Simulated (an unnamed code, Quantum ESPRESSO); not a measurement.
## BN (P6_3mc): modes at Γ and the response to a field

Which modes does BN (P6_3mc) have at the zone centre?

Main program and level: Quantum ESPRESSO 7.5; DFT PBE, scalar-relativistic, plane waves, PseudoDojo norm-conserving pseudopotentials.

This is a report of a sequence of runs, with most program output left out.

## 1. Starting point

The structure is hexagonal, space group P6_3mc (No. 186). Conventional cell: a = 2.554 Å, b = 2.554 Å, c = 4.227 Å, α = 90.00°, β = 90.00°, γ = 120.00°. B has 4 N at 1.57 to 1.58 Å nearest. N has 4 B at 1.57 to 1.58 Å nearest. Farther neighbours and most contacts between anions are not listed.

As a file:

```cif
data_structure
_symmetry_space_group_name_H-M 'P 1'
_symmetry_Int_Tables_number 1
_cell_length_a 2.5539
_cell_length_b 2.5539
_cell_length_c 4.2269
_cell_angle_alpha 90.000
_cell_angle_beta 90.000
_cell_angle_gamma 120.000
_cell_volume 23.88
loop_
_atom_site_label
_atom_site_type_symbol
_atom_site_fract_x
_atom_site_fract_y
_atom_site_fract_z
_atom_site_occupancy
B1 B 0.66667 0.33333 0.99972 1
B2 B 0.33333 0.66667 0.49972 1
N3 N 0.66667 0.33333 0.62528 1
N4 N 0.33333 0.66667 0.12528 1
```

## 2. A first look

A cheap run with smearing and empty bands tells whether the crystal has a gap, which decides between fixed occupations and smearing later on.

File probe.in:

```
&control
   calculation = 'scf'
   prefix = 'x'
   outdir = './tmp'
   pseudo_dir = './pseudo'
   tprnfor = .true.
   tstress = .true.
   verbosity = 'high'
/
&system
   ibrav = 0
   nat = 4
   ntyp = 2
   ecutwfc = 72.0
   occupations = 'smearing'
   smearing = 'gaussian'
   degauss = 0.01
/
&electrons
   conv_thr = 1.0d-07
   mixing_beta = 0.7
   electron_maxstep = 100
/
ATOMIC_SPECIES
 B      10.8100  B.upf
 N      14.0070  N.upf
CELL_PARAMETERS angstrom
     2.553939600    0.000000000    0.000000000
    -1.276969800    2.211776570    0.000000000
     0.000000000    0.000000000    4.226855000
ATOMIC_POSITIONS crystal
 B      0.666666670   0.333333330   0.999724000
 B      0.333333330   0.666666670   0.499724000
 N      0.666666670   0.333333330   0.625276000
 N      0.333333330   0.666666670   0.125276000
K_POINTS automatic
 9 9 4 0 0 0
```

The run is started by

```console
$ OMP_NUM_THREADS=1 mpirun -n 4 pw.x -nk 4 -in probe.in > probe.out
```

Read from the output:

* volume per atom: 5.969 Å³
* pressure: -1.226 GPa
* gap on the k-mesh: 5.273 eV

A gap of 5.3 eV opens on this mesh, so the crystal is taken as an insulator; the start stands at -1.2 GPa.

## 3. Relaxing the cell and atoms

The harmonic expansion starts where the forces on the atoms vanish, and stress shifts the frequencies, so cell and atoms are relaxed with tight thresholds.

File relax.in:

```
&control
   calculation = 'vc-relax'
   prefix = 'x'
   outdir = './tmp'
   pseudo_dir = './pseudo'
   tprnfor = .true.
   tstress = .true.
   forc_conv_thr = 2.0d-05
   etot_conv_thr = 1.0d-07
   nstep = 40
/
&system
   ibrav = 0
   nat = 4
   ntyp = 2
   ecutwfc = 72.0
   occupations = 'fixed'
   nbnd = 10
/
&electrons
   conv_thr = 1.0d-11
   mixing_beta = 0.7
   electron_maxstep = 100
/
&ions
/
&cell
   press_conv_thr = 0.1
/
ATOMIC_SPECIES
 B      10.8100  B.upf
 N      14.0070  N.upf
CELL_PARAMETERS angstrom
     2.553939600    0.000000000    0.000000000
    -1.276969800    2.211776570    0.000000000
     0.000000000    0.000000000    4.226855000
ATOMIC_POSITIONS crystal
 B      0.666666670   0.333333330   0.999724000
 B      0.333333330   0.666666670   0.499724000
 N      0.666666670   0.333333330   0.625276000
 N      0.333333330   0.666666670   0.125276000
K_POINTS automatic
 9 9 6 0 0 0
```

The run is started by

```console
$ OMP_NUM_THREADS=1 mpirun -n 4 pw.x -nk 4 -in relax.in > relax.out
```

The steps of the relaxation:

| step | energy less that of the first step (eV) | largest force (eV/Å) | pressure (GPa) | volume (Å³) |
| --- | --- | --- | --- | --- |
| 1 | 0.0000 | 0.0149 | -1.19 | 23.88 |
| 2 | -0.0001 | 0.0027 | 1.14 | 23.73 |
| 3 | -0.0003 | 0.0004 | -0.01 | 23.80 |
| 4 | -0.0003 | 0.0001 | 0.01 | 23.80 |
| 5 | -0.0003 | 0.0001 | 0.00 | 23.80 |
| 6 | -0.0003 | 0.0000 | 0.00 | 23.80 |
| 7 | 0.0001 | 0.0000 | -0.03 | 23.80 |

| conventional cell, symmetrised | before | after | change |
| --- | --- | --- | --- |
| a (Å) | 2.554 | 2.552 | -0.1 % |
| b (Å) | 2.554 | 2.552 | -0.1 % |
| c (Å) | 4.227 | 4.220 | -0.2 % |
| volume (Å³/atom) | 5.97 | 5.95 | -0.3 % |

The last row of the table of steps is pw.x's closing run on a basis chosen anew for the final cell, so its energy can jump.

Read from the output:

```
volume per atom   : 5.950 Å³
pressure          : -0.026 GPa
gap on the k-mesh : 5.280 eV
```

The volume changes by -0.3 % from the cell with which this run began.

## 4. Ground state

The response is built on this ground state, so it is converged far tighter than an energy would need. With a gap, occupations are fixed, which also allows the response to an electric field.

File scf.in:

```
&control
   calculation = 'scf'
   prefix = 'x'
   outdir = './tmp'
   pseudo_dir = './pseudo'
   tprnfor = .true.
   tstress = .true.
/
&system
   ibrav = 0
   nat = 4
   ntyp = 2
   ecutwfc = 72.0
   occupations = 'fixed'
   nbnd = 10
/
&electrons
   conv_thr = 1.0d-12
   mixing_beta = 0.7
   electron_maxstep = 100
/
ATOMIC_SPECIES
 B      10.8100  B.upf
 N      14.0070  N.upf
CELL_PARAMETERS angstrom
     2.551990084    0.000000000    0.000000000
    -1.275995042    2.210088243    0.000000000
     0.000000000    0.000000000    4.220070118
ATOMIC_POSITIONS crystal
 B      0.666666667   0.333333333   0.999791524
 B      0.333333333   0.666666667   0.499791524
 N      0.666666667   0.333333333   0.625208476
 N      0.333333333   0.666666667   0.125208476
K_POINTS automatic
 9 9 6 0 0 0
```

The run is started by

```console
$ OMP_NUM_THREADS=1 mpirun -n 4 pw.x -nk 4 -in scf.in > scf.out
```

The cell stands at -0.026 GPa, close enough for phonons.

## 5. Linear response at Γ

At q = 0 one unit cell holds all displacements; symmetry groups them into irreducible representations that are solved one by one. The response to a field gives ε∞ and the Born charges, which polar modes need.

File ph.in:

```
phonons
&inputph
   prefix = 'x'
   outdir = './tmp'
   fildyn = 'g.dyn'
   tr2_ph = 1.0d-18
   epsil = .true.
/
0.000000000 0.000000000 0.000000000
```

The run is started by

```console
$ OMP_NUM_THREADS=1 mpirun -n 4 ph.x -nk 4 -in ph.in > ph.out
```

Read from the output:

| Property | Result |
| --- | --- |
| miss of the charge sum rule | 0.002500 e |
| largest acoustic frequency at the zone centre before the sum rule | 3.8 cm⁻¹ |
| highest optical zone-centre mode (no LO-TO term) | 1115 cm⁻¹ |
| lowest optical zone-centre mode | 474.0 cm⁻¹ |
| mean high-frequency dielectric constant | 4.559 |
| largest Born charge in size (third of the trace) | 1.879 e |

Born charge (rows field, columns displacement), before the sum rule (e), principal values of the symmetric part by kind of site:

| atom | atoms with these values | low | middle | high | mean |
| --- | --- | --- | --- | --- | --- |
| B1 | 2 | 1.85 | 1.85 | 1.94 | 1.88 |
| N3 | 2 | -1.94 | -1.85 | -1.85 | -1.88 |

In full for B1:

```
1.85 0.00 0.00
0.00 1.85 0.00
0.00 0.00 1.94
```

High-frequency dielectric tensor:

```
4.51 0.00 0.00
0.00 4.51 0.00
0.00 0.00 4.66
```

The acoustic modes at Γ come out as far as 3.8 cm⁻¹ from zero, where they should vanish, a small numerical error; the Born charges miss their sum rule by 0.0025 e, which is good.

## 6. Zone-centre analysis

A rigid shift of the crystal must cost nothing, but grids and finite bases break this; the acoustic sum rule is imposed before the matrix is diagonalised again. With Born charges the intensities follow, and the static dielectric tensor.

File dynmat.in:

```
&input
   fildyn = 'g.dyn'
   asr = 'simple'
   fileig = 'dynmat.eig'
   lperm = .true.
/
```

The run is started by

```console
$ dynmat.x -in dynmat.in > dynmat.out
```

Read from the output:

- mean static dielectric constant: 6.8

Unit eigenvectors of the mass-weighted matrix after the sum rule; no LO-TO term. The modes at Γ (shares of kinetic energy by element, %):

| mode | frequency (cm⁻¹) | symmetry | B % | N % |
| --- | --- | --- | --- | --- |
| 1 | 0.0 | acoustic | 44 | 56 |
| 2 | 0.0 | acoustic | 44 | 56 |
| 3 | 0.0 | acoustic | 44 | 56 |
| 4 | 474.0 | E2 | 40 | 60 |
| 5 | 474.0 | E2 | 40 | 60 |
| 6 | 945.9 | E2 | 60 | 40 |
| 7 | 945.9 | E2 | 60 | 40 |
| 8 | 956.3 | B1 | 25 | 75 |
| 9 | 1012.0 | A1 | 56 | 44 |
| 10 | 1045.8 | E1 | 56 | 44 |
| 11 | 1045.8 | E1 | 56 | 44 |
| 12 | 1115.0 | B1 | 75 | 25 |

Displacements in mode 5 (474.0 cm⁻¹), the largest set to 1:
```
B1   0.24 -0.93  0.00
B2  -0.24  0.93  0.00
N3  -0.26  1.00  0.00
N4   0.26 -1.00  0.00
```

Displacements in mode 12 (1115.0 cm⁻¹), the largest set to 1:
```
B1   0.00  0.00  1.00
B2   0.00  0.00 -1.00
N3   0.00  0.00  0.51
N4   0.00  0.00 -0.51
```

Degenerate modes summed, no LO-TO term. Lines of the infrared spectrum (strongest = 100):

| position (cm⁻¹) | lines merged | label | IR intensity, relative |
| --- | --- | --- | --- |
| 474 | 2 | E2 | 0.0 |
| 946 | 2 | E2 | 0.0 |
| 956 | 1 | B1 | 0.0 |
| 1012 | 1 | A1 | 55 |
| 1046 | 2 | E1 | 100 |
| 1115 | 1 | B1 | 0.0 |

Static dielectric tensor (ions relaxed, fixed cell):

```
6.62 0.00 0.00
0.00 6.62 0.00
0.00 0.00 7.16
```

The rule moves no optical mode by more than 0.1 cm⁻¹.

## 7. Sum rules set otherwise: a sum rule for molecules or wires on a crystal

This rule also removes rotations, which suits molecules and not a crystal; it is tried to see the harm.

File dynmat.in:

```
&input
   fildyn = 'g.dyn'
   asr = 'zero-dim'
   fileig = 'dynmat.eig'
   lperm = .true.
/
```

The run is started by

```console
$ dynmat.x -in dynmat.in > dynmat.out
```

The run ended normally, but on settings that are not sound.

The fault: a sum rule for molecules or wires on a crystal; 3 optical modes are projected out to zero frequency, as if they were rotations, and the static dielectric tensor is spoilt.

For a crystal the rule has to be 'simple' or 'crystal'.

Zone-centre frequencies as printed; negative means imaginary. Modes:

| mode | frequency (cm⁻¹) |
| --- | --- |
| 1 | 0 |
| 2 | 0 |
| 3 | 0 |
| 4 | 0 |
| 5 | 0 |
| 6 | 0 |
| 7 | 476.4 |
| 8 | 478.8 |
| 9 | 958 |
| 10 | 1005 |
| 11 | 1012 |
| 12 | 1092 |

## 8. Sum rules set otherwise (asr no)

Without the rule the raw error of the acoustic modes shows.

File dynmat.in:

```
&input
   fildyn = 'g.dyn'
   asr = 'no'
   fileig = 'dynmat.eig'
   lperm = .true.
/
```

The run is started by

```console
$ dynmat.x -in dynmat.in > dynmat.out
```

Numbers from this step:

```yaml
largest_acoustic_frequency_at_the_zone_centre_before_the_sum_rule: 3.81 cm⁻¹
mean_static_dielectric_constant: 6.800
```

Zone-centre frequencies as printed; negative means imaginary. Modes:

| mode | frequency (cm⁻¹) |
| --- | --- |
| 1 | -0.57 |
| 2 | 3.81 |
| 3 | 3.81 |
| 4 | 474 |
| 5 | 474 |
| 6 | 945.9 |
| 7 | 945.9 |
| 8 | 956.3 |
| 9 | 1012 |
| 10 | 1046 |
| 11 | 1046 |
| 12 | 1115 |

Against the first rule no mode moves by more than 3.9 cm⁻¹.

## 9. Modes along a direction of q (1 0 0)

A longitudinal polar mode sets up a macroscopic field that stiffens it; the term hangs on the direction from which q goes to zero.

File dynmat.in:

```
&input
   fildyn = 'g.dyn'
   asr = 'simple'
   fileig = 'dynmat.eig'
   q(1) = 1.0
   q(2) = 0.0
   q(3) = 0.0
/
```

The run is started by

```console
$ dynmat.x -in dynmat.in > dynmat.out
```

This step gave:

* highest mode moved by the LO-TO term: 1267 cm⁻¹

Zone-centre frequencies as printed; negative means imaginary. Modes:

| mode | frequency (cm⁻¹) |
| --- | --- |
| 1 | 0 |
| 2 | 0 |
| 3 | 0 |
| 4 | 474 |
| 5 | 474 |
| 6 | 945.9 |
| 7 | 945.9 |
| 8 | 956.3 |
| 9 | 1012 |
| 10 | 1046 |
| 11 | 1115 |
| 12 | 1267 |

The field moves one mode, from 1046 to 1267 cm⁻¹; the others stay.

## 10. The LO-TO splitting (0 0 1)

File dynmat.in:

```
&input
   fildyn = 'g.dyn'
   asr = 'simple'
   fileig = 'dynmat.eig'
   q(1) = 0.0
   q(2) = 0.0
   q(3) = 1.0
/
```

The run is started by

```console
$ dynmat.x -in dynmat.in > dynmat.out
```

Read from the output:

```yaml
highest_mode_moved_by_the_lo_to_term: 1254 cm⁻¹
```

Zone-centre frequencies as printed; negative means imaginary. Modes:

| mode | frequency (cm⁻¹) |
| --- | --- |
| 1 | 0 |
| 2 | 0 |
| 3 | 0 |
| 4 | 474 |
| 5 | 474 |
| 6 | 945.9 |
| 7 | 945.9 |
| 8 | 956.3 |
| 9 | 1046 |
| 10 | 1046 |
| 11 | 1115 |
| 12 | 1254 |

The field moves one mode, from 1012 to 1254 cm⁻¹; the others stay.

## 11. Modes along a direction of q (1 1 1)

File dynmat.in:

```
&input
   fildyn = 'g.dyn'
   asr = 'simple'
   fileig = 'dynmat.eig'
   q(1) = 1.0
   q(2) = 1.0
   q(3) = 1.0
/
```

The run is started by

```console
$ dynmat.x -in dynmat.in > dynmat.out
```

Numbers from this step:

```
highest mode moved by the LO-TO term : 1263 cm⁻¹
```

Zone-centre frequencies as printed; negative means imaginary. Modes:

| mode | frequency (cm⁻¹) |
| --- | --- |
| 1 | 0 |
| 2 | 0 |
| 3 | 0 |
| 4 | 474 |
| 5 | 474 |
| 6 | 945.9 |
| 7 | 945.9 |
| 8 | 956.3 |
| 9 | 1023 |
| 10 | 1046 |
| 11 | 1115 |
| 12 | 1263 |

The field moves 2 modes; the highest of them now lies at 1263 cm⁻¹, where the highest that moved away lay at 1046.

## 12. A second program

The same cell goes through another code, with its own cutoff. It uses its own PAW datasets, so the potentials differ. Its k mesh is centred on Γ.

This step: DFT PBE, scalar-relativistic, plane waves, PAW (unnamed code).

File input.yaml:

```yaml
crystal:
  lattice:
    - [2.5519900839, 0.0, 0.0]
    - [-1.2759950419, 2.2100882428, 0.0]
    - [0.0, 0.0, 4.220070118]
  atoms:
    - { symbol: B, position: [0.6666666667, 0.3333333333, 0.9997915244] }
    - { symbol: B, position: [0.3333333333, 0.6666666667, 0.4997915244] }
    - { symbol: "N", position: [0.6666666667, 0.3333333333, 0.6252084756] }
    - { symbol: "N", position: [0.3333333333, 0.6666666667, 0.1252084756] }
kpoints:
  mp_grid: { grid: [9, 9, 6] }
hamiltonian:
  xc: pbe
scf:
  occupations: { method: fixed }
output:
  eigenvalues: true
phonons:
  method: dfpt
  dielectric: true
  rigid_motions: translations
  raman: true
```

The run is started by

```console
$ dft run input.yaml --threads 4 --pin off --max-ram 8192MiB --backend cpu --events-out ev --progress --plain --runs-dir out
```

Elapsed: 1.7 min, on 4 threads; peak memory 1.4 GiB; 6.6 min of CPU time.

Read from the output:

```
gap on the k-mesh                                : 5.221 eV
sum-rule residual before enforcement             : 3.01e-5 eV/Å²
miss of the charge sum rule                      : 0.001809 e
estimated error of the dielectric tensor         : 0.01216
estimated error of the Born charges              : 0.007044 e
highest optical zone-centre mode (no LO-TO term) : 1112 cm⁻¹
lowest optical zone-centre mode                  : 472.1 cm⁻¹
mean high-frequency dielectric constant          : 4.620
largest Born charge in size (third of the trace) : 1.882 e
mean static dielectric constant                  : 6.877
highest mode moved by the LO-TO term             : 1264 cm⁻¹
```

Transverse modes. Lines of the infrared spectrum (strongest = 100):

| position (cm⁻¹) | label | IR intensity ((D/Å)²/amu), degenerate modes summed, relative |
| --- | --- | --- |
| 472 | E2 | 0.0 |
| 943 | E2 | 0.0 |
| 954 | B1 | 0.0 |
| 1010 | A1 | 56 |
| 1044 | E1 | 100 |
| 1112 | B1 | 0.0 |

Activity x (w_L - w)^4 (n + 1)/w, 532 nm, 300 K. Raman lines, with heights relative to the strongest:

| position (cm⁻¹) | label | Stokes intensity, strongest 100 |
| --- | --- | --- |
| 472 | E2 | 0.3 |
| 943 | E2 | 45 |
| 954 | B1 | 0.0 |
| 1010 | A1 | 100 |
| 1044 | E1 | 31 |
| 1112 | B1 | 0.0 |

## 13. The two compared: QE PseudoDojo and the unnamed code, PAW

Numbers from this step:

```yaml
root_mean_square_difference: 2.28 cm⁻¹
largest_difference: 2.78 cm⁻¹
```

Frequencies side by side, by row:

| q (reciprocal lattice) | mode | QE PseudoDojo (cm⁻¹) | unnamed code, PAW (cm⁻¹) |
| --- | --- | --- | --- |
| 0 0 0 | 1 | 0 | 0 |
| 0 0 0 | 2 | 0 | 0 |
| 0 0 0 | 3 | 0 | 0 |
| 0 0 0 | 4 | 474 | 472.1 |
| 0 0 0 | 5 | 474 | 472.1 |
| 0 0 0 | 6 | 945.9 | 943.4 |
| 0 0 0 | 7 | 945.9 | 943.4 |
| 0 0 0 | 8 | 956.3 | 953.8 |
| 0 0 0 | 9 | 1012 | 1010 |
| 0 0 0 | 10 | 1046 | 1044 |
| 0 0 0 | 11 | 1046 | 1044 |
| 0 0 0 | 12 | 1115 | 1112 |

The two runs side by side. Further quantities:

| quantity | QE PseudoDojo | unnamed code, PAW |
| --- | --- | --- |
| mean ε∞ | 4.559 | 4.62 |
| largest Born charge in size (e; the first before, the second after the charge sum rule) | 1.879 | 1.882 |

At the zone centre the largest difference (acoustic modes at Γ apart) is 0.2 % of the highest mode.

## 14. Results

```json
{
 "space group after relaxation": "P6_3mc",
 "volume per atom": "5.95 Å³",
 "gap on the k-mesh": "5.28 eV",
 "highest optical zone-centre mode (no LO-TO term)": "1115 cm⁻¹",
 "lowest optical zone-centre mode": "474.0 cm⁻¹",
 "highest mode moved by the LO-TO term": "1267 cm⁻¹",
 "mean high-frequency dielectric constant": "4.56",
 "largest Born charge in size (third of the trace)": "1.88 e",
 "mean static dielectric constant": "6.8",
 "imaginary optical modes at the zone centre (no q mesh in this session)": "none",
 "largest difference from the unnamed code, PAW": "2.78 cm⁻¹"
}
```

**Reading.** At the PBE level the optical modes of BN (P6_3mc) at the zone centre (no LO-TO term) run from 474 to 1115 cm⁻¹. Along the directions run, the highest mode that the macroscopic field moves lies at 1267 cm⁻¹. Lattice motion raises the mean dielectric constant from 4.559 to 6.8. Of the 9 optical modes, 4 are Raman active alone, 2 are silent and 3 are both infrared and Raman active. QE PseudoDojo and the unnamed code, PAW differ by 2.3 cm⁻¹ in the root mean square and by 2.8 cm⁻¹ at most, 0.2 % of the highest mode compared (acoustic modes at Γ left out); the two use different potentials, and the cell was not relaxed for the second set. These are harmonic frequencies at zero temperature: anharmonic shifts and linewidths and thermal expansion are left out. The relaxation ran at 72 Ry, under the 84 Ry recommended for these files; the stress of so short a basis can leave the cell about one per cent too small. The structure comes from a database and need not be the phase that is stable at ambient conditions.

[Host names and launcher messages were left out of these logs when they were recorded.]

[Logs are printed without paths, hosts, clocks, repeated set-up lines and the standing remarks that a program may print on its own settings, such as how far it seeks lower states.]

[Hosts, paths, dates, database ids (printed as entryN), source tags and the programs' standing remarks are cut or masked in the printed files.]
